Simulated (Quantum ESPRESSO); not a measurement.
# MnAu4: parallel moments in the primitive cell, part 2 of 2

Aim: the moments that MnAu4 holds when they start parallel.

Quantum ESPRESSO 7.5; PBEsol; plane waves with GBRV 1.5 PBEsol potentials, no spin-orbit coupling.

So far, absolute magnetization (μB): step 2 (run 1, typed as ferro +) 4.49.

## (3) Start 2: no spin polarisation

Input file pw.py:

```python
from ase import Atoms
from ase.calculators.espresso import Espresso, EspressoProfile

atoms = Atoms(['Mn', 'Au', 'Au', 'Au', 'Au'],
    cell=[[-3.26527665, 3.26527665, 2.00105868],
         [3.26527665, -3.26527665, 2.00105868],
         [3.26527665, 3.26527665, -2.00105868]],
    scaled_positions=[[0.0, 0.0, 0.0],
         [0.60154496, 0.79538826, 0.39693323],
         [0.79538826, 0.39845504, 0.1938433],
         [0.20461174, 0.60154496, 0.8061567],
         [0.39845504, 0.20461174, 0.60306677]],
    pbc=True)
input_data = {
    'control': {'calculation': 'scf', 'prefix': 'pwscf', 'outdir': './tmp', 'disk_io': 'nowf'},
    'system': {'ecutwfc': 40.0, 'ecutrho': 280.0, 'nbnd': 39, 'occupations': 'smearing', 'smearing': 'fd', 'degauss': 0.00999582},
    'electrons': {'conv_thr': 1e-08, 'electron_maxstep': 150, 'mixing_beta': 0.3},
}
atoms.calc = Espresso(
    profile=EspressoProfile(command='mpirun -n 4 pw.x -nk 4', pseudo_dir='pseudo'),
    pseudopotentials={'Mn': 'mn_pbesol_v1.5.uspp.F.UPF', 'Au': 'au_pbesol_v1.uspp.F.UPF'},
    input_data=input_data,
    kpts=(8, 8, 8),
    koffset=(0, 0, 0))
atoms.get_potential_energy()
energy = atoms.calc.results['free_energy']
print(f'free energy: {energy:.6f} eV')
```

Input file espresso.pwi:

```
&CONTROL
   calculation      = 'scf'
   outdir           = './tmp'
   prefix           = 'pwscf'
   disk_io          = 'nowf'
   pseudo_dir       = 'pseudo'
/
&SYSTEM
   nbnd             = 39
   ecutwfc          = 40.0
   ecutrho          = 280.0
   occupations      = 'smearing'
   degauss          = 0.00999582
   smearing         = 'fd'
   ntyp             = 2
   nat              = 5
   ibrav            = 0
/
&ELECTRONS
   electron_maxstep = 150
   conv_thr         = 1e-08
   mixing_beta      = 0.3
/
&IONS
/
&CELL
/
&FCP
/
&RISM
/
ATOMIC_SPECIES
Mn 54.938044 mn_pbesol_v1.5.uspp.F.UPF
Au 196.966569 au_pbesol_v1.uspp.F.UPF

K_POINTS automatic
8 8 8  0 0 0

CELL_PARAMETERS angstrom
-3.26527665000000 3.26527665000000 2.00105868000000
3.26527665000000 -3.26527665000000 2.00105868000000
3.26527665000000 3.26527665000000 -2.00105868000000

ATOMIC_POSITIONS angstrom
Mn 0.0000000000 0.0000000000 0.0000000000  
Au 1.9290488088 0.6631448063 2.0010586600  
Au -0.6631447736 1.9290487761 2.0010586800  
Au 3.9284214236 1.3362278739 0.0000000000  
Au 1.3362278412 2.6021318437 0.0000000200
```

Command:

```
$ OMP_NUM_THREADS=1 python3 pw.py > pw.log
```

Output:

```text
[banner, memory and clock lines left out]
free energy: -9115.247383 eV

--- espresso.pwo ---
Program PWSCF v.7.5 starts

Warning: card &CELL ignored
Warning: card &FCP ignored
Warning: card &RISM ignored

     Message from routine setup:
     using ibrav=0 with symmetry is DISCOURAGED, use correct ibrav instead

     bravais-lattice index     =            0
     lattice parameter (alat)  =       9.5105  a.u.
     unit-cell volume          =     575.9123 (a.u.)^3
     number of atoms/cell      =            5
     number of atomic types    =            2
     number of electrons       =        59.00
     number of Kohn-Sham states=           39
     kinetic-energy cutoff     =      40.0000  Ry
     charge density cutoff     =     280.0000  Ry
     scf convergence threshold =      1.0E-08
     mixing beta               =       0.3000
     number of iterations used =            8  plain     mixing
     Exchange-correlation= SLA  PW   PSX  PSC
                           (   1   4  10   8   0   0   0)

     celldm(1)=   9.510468  celldm(2)=   0.000000  celldm(3)=   0.000000
     celldm(4)=   0.000000  celldm(5)=   0.000000  celldm(6)=   0.000000

     crystal axes: (cart. coord. in units of alat)
               a(1) = (  -0.648809   0.648809   0.397610 )
               a(2) = (   0.648809  -0.648809   0.397610 )
               a(3) = (   0.648809   0.648809  -0.397610 )

     reciprocal axes: (cart. coord. in units 2 pi/alat)
               b(1) = ( -0.000000  0.770643  1.257515 )
               b(2) = (  0.770643 -0.000000  1.257515 )
               b(3) = (  0.770643  0.770643  0.000000 )

     PseudoPot. # 1 for Mn read from file:
     mn_pbesol_v1.5.uspp.F.UPF
     Pseudo is Ultrasoft + core correction, Zval = 15.0

     PseudoPot. # 2 for Au read from file:
     au_pbesol_v1.uspp.F.UPF
     Pseudo is Ultrasoft + core correction, Zval = 11.0

     atomic species   valence    mass     pseudopotential
     Mn               15.00    54.93804     Mn( 1.00)
     Au               11.00   196.96657     Au( 1.00)

      8 Sym. Ops., with inversion, found

   Cartesian axes

     site n.     atom                  positions (alat units)
         1        Mn     tau(   1) = (   0.0000000   0.0000000   0.0000000  )
         2        Au     tau(   2) = (   0.3833012   0.1317666   0.3976096  )
         3        Au     tau(   3) = (  -0.1317666   0.3833012   0.3976096  )
         4        Au     tau(   4) = (   0.7805758   0.2655079   0.0000000  )
         5        Au     tau(   5) = (   0.2655079   0.5170426   0.0000000  )

     number of k points=    78  Fermi-Dirac smearing, width (Ry)=  0.0100
                       cart. coord. in units 2pi/alat
        k(    1) = (   0.0000000   0.0000000   0.0000000), wk =   0.0039062
        k(    2) = (   0.0963303   0.0963303   0.0000000), wk =   0.0156250
        k(    3) = (   0.1926607   0.1926607   0.0000000), wk =   0.0156250
        k(    4) = (   0.2889910   0.2889910   0.0000000), wk =   0.0156250
        k(    5) = (  -0.3853213  -0.3853213   0.0000000), wk =   0.0078125
        [... 73 further k-points ...]

     Dense  grid:    45561 G-vectors     FFT dimensions: (  54,  54,  54)

     Smooth grid:    19659 G-vectors     FFT dimensions: (  40,  40,  40)

     Check: negative core charge=   -0.000009

     Initial potential from superposition of free atoms

     starting charge      58.4995, renormalised to      59.0000
     Starting wfcs are   49 randomized atomic wfcs

     Self-consistent Calculation

     iteration #  1     ecut=    40.00 Ry     beta= 0.30
     Davidson diagonalization with overlap
     ethr =  1.00E-02,  avg # of iterations =  2.8

     total energy              =    -667.54310358 Ry
     estimated scf accuracy    <       5.94066750 Ry

     iteration #  2     ecut=    40.00 Ry     beta= 0.30
     Davidson diagonalization with overlap
     ethr =  1.00E-02,  avg # of iterations =  2.3

     total energy              =    -669.46933721 Ry
     estimated scf accuracy    <      20.55493985 Ry

     [... further iterations left out ...]

     iteration # 18     ecut=    40.00 Ry     beta= 0.30
     Davidson diagonalization with overlap
     ethr =  2.77E-10,  avg # of iterations =  2.4

     total energy              =    -669.95838415 Ry
     estimated scf accuracy    <       0.00000003 Ry

     iteration # 19     ecut=    40.00 Ry     beta= 0.30
     Davidson diagonalization with overlap
     ethr =  5.23E-11,  avg # of iterations =  3.1

     End of self-consistent calculation

     [... lines left out ...]
     the Fermi energy is    14.6334 ev

!    total energy              =    -669.95838416 Ry
     estimated scf accuracy    <          1.1E-09 Ry
     smearing contrib. (-TS)   =      -0.03874910 Ry
     internal energy E=F+TS    =    -669.91963506 Ry

     The total energy is F=E-TS. E is the sum of the following terms:
     one-electron contribution =     -79.72959832 Ry
     hartree contribution      =      99.98116419 Ry
     xc contribution           =    -273.81442394 Ry
     ewald contribution        =    -416.35677699 Ry

     convergence has been achieved in  19 iterations
```

It took 74 s on 4 MPI ranks of Intel Xeon Platinum 8375C at 2.90GHz (Ice Lake), shared host; peak memory 0.82 GiB; 4.9 min of CPU time.

This step gave:

* smearing term TS: 0.5272 eV
* final state: non-magnetic (no spin polarisation)

## (4) What a mistake does

As a test, an input with a fault in it is run.

Input file pw.in:

```
&CONTROL
  calculation = 'scf'
  prefix = 'pwscf'
  outdir = './tmp'
  pseudo_dir = './pseudo'
  disk_io = 'nowf'
/
&SYSTEM
  ibrav = 0
  nat = 5
  ntyp = 2
  ecutwfc = 40
  ecutrho = 280
  nbnd = 41
  occupations = 'fixed'
  nspin = 2
  starting_magnetization(1) = 0.2333
  starting_magnetization(2) = 0
/
&ELECTRONS
  conv_thr = 1d-08
  electron_maxstep = 100
  mixing_beta = 0.3
/
ATOMIC_SPECIES
Mn     54.9380 mn_pbesol_v1.5.uspp.F.UPF
Au    196.9666 au_pbesol_v1.uspp.F.UPF
CELL_PARAMETERS angstrom
  -3.2652766479    3.2652766479    2.0010586799
   3.2652766479   -3.2652766479    2.0010586799
   3.2652766479    3.2652766479   -2.0010586799
ATOMIC_POSITIONS crystal
Mn      0.0000000000    0.0000000000    0.0000000000
Au      0.6015449600    0.7953882600    0.3969332300
Au      0.7953882600    0.3984550400    0.1938433000
Au      0.2046117400    0.6015449600    0.8061567000
Au      0.3984550400    0.2046117400    0.6030667700
K_POINTS automatic
8 8 8 0 0 0
```

Command:

```
$ OMP_NUM_THREADS=1 mpirun -n 4 pw.x -nk 4 -in pw.in > pw.out
```

Output:

```text
     [... lines left out ...]
Program PWSCF v.7.5 starts
     Error in routine iosys (1):
     fixed occupations and lsda need tot_magnetization
 %%%%%%%%%%%%%%%%%%%%%%%%%%%%%%%%%%%%%%%%%%%%%%%%%%%%%%%%%%%%%%%%%%%%%%%%%%%%%%
     stopping ...
```

Wall time 0.62 s (4 MPI ranks); peak memory 0.05 GiB.

The input was rejected at the start.

The program's message: “iosys (1): fixed occupations and lsda need tot_magnetization”

The fault put into the input: fixed occupations for a magnet without a total moment.

## (5) Energies of the orders

An order is kept where moments of 0.15 μB or more survive with the typed signs; meshes match where a doubled cell samples the same k points as the first cell.

Orders:

| start | final state | typed order kept | energy over the lowest (meV a seeded atom) | largest site moment (μB) | net moment (μB a cell of the first run) | mesh matched | CPU time (s) |
| --- | --- | --- | --- | --- | --- | --- | --- |
| ferro + | ferromagnetic | yes | 0 | 4.018 | 4.162 | yes | 590 |
| no spin polarisation | non-magnetic | - | 1946 | 0 | 0 | yes | 291.5 |

## (6) Outcome

```json
{
  "state found": "ferromagnetic (from ferro +)",
  "largest site moment": "4.02 μB",
  "state without moments": "1946 meV a seeded atom higher"
}
```

In words: No opposed start was run, so this says nothing of the order that the crystal takes. Energies are free energies at an electronic temperature of 1580 K, which lowers moments and differences where the moments are itinerant.

[Logs and program files are shortened in this print: banners, set-up blocks, solver, clock and traceback lines can be left out without a mark of their own.]

[Logs are printed without paths, hosts, clocks, repeated set-up lines and the standing remarks that a program may print on its own settings, such as how far it seeks lower states.]

[Hosts, paths, dates, database ids (printed as entryN), source tags and the programs' standing remarks are cut or masked in the printed files.]

[Where a cell is said to come from a database of computed structures, the database is the Materials Project.]
